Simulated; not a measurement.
# Bands by layer and vacuum level of trilayer H-MoSe2, part 3 of 4

Wanted: the bands by layer, the work function or ionisation potential, and valence spectra of trilayer H-MoSe2.

DFT, PBEsol, plane-wave PAW, default files, scalar-relativistic (the session's first sound run).

So far, gap on the k-mesh (eV): step 3 (relaxing the atoms) 0.670.

### Step 4. Layer-resolved bands, DOS and potential (continued)

Maxima picked by a test of local sharpness, so broad peaks and shoulders can be missing; peaks within 0.45 eV of a curve's cut are left out. Valence peaks, by row:

```
photon energy (eV)  binding energy (eV)  height (% of the maximum within 13 eV)  main shell  its share (%)
              21.2                5.791                                   68.78       Se 4p          64.85
              21.2                4.441                                   75.35       Se 4p          60.94
              21.2                3.691                                   85.93       Se 4p          54.31
              21.2                2.441                                     100       Se 4p          56.34
              21.2                1.441                                   90.63       Mo 4d          63.05
              40.8                13.24                                   22.53       Mo 4d          61.98
              40.8                5.791                                   49.95       Mo 4d          77.66
              40.8                4.441                                   57.84       Mo 4d          79.44
              40.8                3.691                                    72.5       Mo 4d          84.53
              40.8                2.491                                   82.25       Mo 4d          82.95
              40.8                1.441                                     100       Mo 4d          91.67
              1487                13.29                                     111       Se 4s          91.21
              1487                5.741                                   70.23       Se 4p          66.67
              1487                4.441                                   81.23       Se 4p          59.74
              1487                3.691                                    86.8       Se 4p          57.84
              1487                2.391                                     100       Se 4p          59.73
              1487                1.441                                   85.19       Mo 4d          55.06
              5415                13.29                                   121.9       Se 4s          97.44
              5415                5.741                                   30.63       Se 4p          74.73
              5415                4.441                                   37.96       Se 4p          62.66
              5415                3.691                                   35.41       Se 4p          70.08
              5415                2.391                                   40.66       Se 4p          72.01
              5415                1.441                                   29.03       Se 4p          60.36
              9252                13.29                                   121.5       Se 4s          98.32
              9252                5.741                                   19.73       Se 4p          71.28
              9252                4.441                                   26.27       Se 4p          55.67
              9252                3.691                                   22.42       Se 4p          68.21
              9252                2.391                                    25.5       Se 4p          70.61
```

From the valence-band maximum. Table of planar mean, electrostatic potential by z:

z (Å), planar mean, electrostatic potential (eV) and a bar from the least value:
```
        0        4.7 ##############################
        1        4.7 ##############################
        2        4.7 ##############################
        3        4.7 ##############################
        4        4.7 ##############################
        5        4.8 ##############################
        6        4.6 ##############################
        7        0.5 #######################
        8       -5.4 ##############
        9      -10.7 #####
       10      -11.7 ###
       11       -5.5 #############
       12       -0.3 ######################
       13        0.9 ########################
       14       -5.5 #############
       15       -9.8 ######
       16      -12.9 #
       17       -5.7 #############
       18       -1.0 #####################
       19        1.3 ########################
       20       -5.5 #############
       21       -9.1 ########
       22      -13.8 
       23       -5.8 #############
       24       -1.7 ####################
       25        4.3 #############################
       26        4.6 ##############################
       27        4.6 ##############################
       28        4.6 ##############################
       29        4.7 ##############################
       30        4.7 ##############################
       31        4.7 ##############################
```

Shapes are the site's partial DOS without matrix elements, which overweights lines from ligand s bands. Table of intensity by emission energy less the core level's binding energy, zero at the valence-band maximum; read off at these points; values in % of the unpolarised maximum:

```
emission energy less the core level's binding energy (eV)  Se K-beta valence  Se K-beta valence, E along x  Se K-beta valence, E along y  Se K-beta valence, E along z  Se L3-N1  Mo L-beta2
                                                    -17.0               2.12                          2.08                          2.08                          2.18      5.71        2.05
                                                    -16.0               2.75                          2.71                          2.71                          2.82      11.9        3.02
                                                    -15.0               3.80                          3.76                          3.76                          3.89      31.9        5.21
                                                    -14.0               5.10                          5.03                          5.03                          5.24      75.4        10.0
                                                    -13.0               5.63                          5.50                          5.50                          5.88      89.0        12.9
                                                    -12.0               5.77                          5.67                          5.67                          5.98      27.8        8.11
                                                    -11.0               6.83                          6.77                          6.77                          6.96      10.5        5.96
                                                    -10.0               9.14                          9.11                          9.11                          9.22      5.44        6.23
                                                     -9.0               13.6                          13.6                          13.6                          13.6      3.45        8.17
                                                     -8.0               22.8                          23.0                          23.0                          22.5      2.61        13.0
                                                     -7.0               43.1                          43.8                          43.8                          41.6      2.74        25.5
                                                     -6.0               72.5                          74.2                          74.2                          69.1      4.23        48.9
                                                     -5.0               90.1                          88.5                          88.5                          93.5      6.50        66.2
                                                     -4.0               99.0                          96.6                          96.6                           104      6.95        85.0
                                                     -3.5              100.0                          98.5                          98.5                           103      5.44        92.3
                                                     -3.0               99.5                          97.0                          97.0                           105      4.81        96.9
                                                     -2.6               97.8                          93.4                          93.4                           107      4.93        99.4
                                                     -2.0               88.9                          82.7                          82.7                           101      4.28        99.5
                                                     -1.0               58.4                          53.4                          53.4                          68.5      2.60        79.5
                                                      0.0               30.7                          27.9                          27.9                          36.3      1.23        35.4
                                                      1.0               16.9                          15.5                          15.5                          19.7     0.656        16.4
```

The spectra weight each projected shell by its atomic cross section (Dirac–Hartree–Slater) and angular factor, for linear light with the analyser at 30° from the polarisation. Broadening, on top of any smearing of the DOS itself: a Gaussian of 0.15 eV and a Lorentzian of 0.2 eV plus 0.03 times the binding energy (full widths), Fermi edge at 300 K. Each atom is damped by exp[−depth/(λ cos θ)], θ = 0° from the normal, λ from the universal curve. Curves are cut 10 eV under the photon energy, above any shell that the free atom's threshold puts out of reach, or at the lower edge of the window: 11.2 eV at 21.2 eV, 17.2 eV at 40.8 eV, 17.2 eV at 1486.7 eV, 17.2 eV at 5414.7 eV and 17.2 eV at 9251.7 eV. A star in tables and legends marks shells that hold the states left over by the projection (0.9 % of the filled ones), a stand-in for orbitals that the files don't project on. Dipole terms alone, which is rough above 3 keV; no background, satellites or final-state effects.

How the area divides among the shells (%):

```
shell  21.2 eV  40.8 eV  1486.7 eV  5414.7 eV  9251.7 eV
Se 4s      0.0      3.9       30.8       58.1       70.1
Se 4p     54.7     14.4       40.6       31.9       23.6
Mo 5s      0.0      0.2        0.9        1.8        2.4
Mo 4d     45.2     81.5       27.6        8.0        3.8
```

Cross sections used, in Mb an electron:

```
shell  21.2 eV  40.8 eV  1486.7 eV  5414.7 eV  9251.7 eV
Se 4s        -    0.075     0.0011     8.1e-5     2.4e-5
Se 4p      2.0     0.14     6.9e-4     2.4e-5     4.9e-6
Mo 5s    0.022    0.027     2.2e-4     1.8e-5     5.6e-6
Mo 4d      5.0      1.6     8.4e-4     1.1e-5     1.5e-6
```

Regions along c: top from 20.8 to 27.3 Å, middle from 13.1 to 18.0 Å.

States with weight above 0.08 nearest the zero at K of the zone, within the window kept, -7.0 to 2.3 eV (levels that the program groups as degenerate share a row):

```
E (eV)  weight, total  weight, top  weight, middle
 -2.62           1.00         0.00            0.14
 -0.83           1.00         0.88            0.01
 -0.73           1.00         0.01            0.96
 -0.61           1.00         0.00            0.02
  0.67           1.00         0.89            0.00
  0.74           1.00         0.01            0.99
  0.86           1.00         0.00            0.01
  1.71           1.00         0.21            0.63
  1.76           1.00         0.71            0.03
  1.85           1.00         0.00            0.27
```

States with weight above 0.08 nearest the zero at Γ of the zone, within the window kept, -7.0 to 2.3 eV (levels that the program groups as degenerate share a row):

```
E (eV)  weight, total  weight, top  weight, middle
 -2.02           2.00         1.38            0.16
 -1.96           2.00         0.13            1.77
 -1.82           2.00         0.00            0.04
 -1.55           1.00         0.44            0.15
 -1.19           1.00         0.25            0.22
 -0.17           1.00         0.21            0.31
  0.00           1.00         0.03            0.50
  2.00           2.00         0.52            0.80
  2.13           2.00         0.44            0.74
  2.23           2.00         0.74            0.59
```

States with weight above 0.08 nearest the zero at M of the zone, within the window kept, -7.0 to 2.3 eV (levels that the program groups as degenerate share a row):

```
E (eV)  weight, total  weight, top  weight, middle
 -1.58           1.00         0.60            0.20
 -1.46           1.00         0.17            0.59
 -1.44           1.00         0.30            0.20
 -1.33           1.00         0.00            0.11
 -1.23           1.00         0.04            0.30
  1.12           1.00         0.87            0.08
  1.21           1.00         0.07            0.87
  1.32           1.00         0.00            0.04
  1.50           1.00         0.68            0.18
  1.65           1.00         0.18            0.67
```

The largest force component on a free atom is 0.098 eV/Å. The relaxation held a dispersion term that this run leaves out, so the two needn't agree; the term doesn't enter the levels.

The run (SCF, states at listed k-points, fields at the nuclei and DOS, PBEsol, MoSe2, 9 atoms, k-mesh 12×12×1, cutoff 420 eV) took 43 s on 4 threads of Arm Neoverse V2, shared host.

(Part 3 of 4 ends here.)

[Logs are printed without paths, hosts, clocks, repeated set-up lines and the standing remarks that a program may print on its own settings, such as how far it seeks lower states.]

[Hosts, paths, dates, database ids (printed as entryN), source tags and the programs' standing remarks are cut or masked in the printed files.]

[Maps of the electrostatic potential energy from the program leave out the sawtooth potential of an applied field or a dipole correction, so their vacuum need not be flat; work functions include it.]
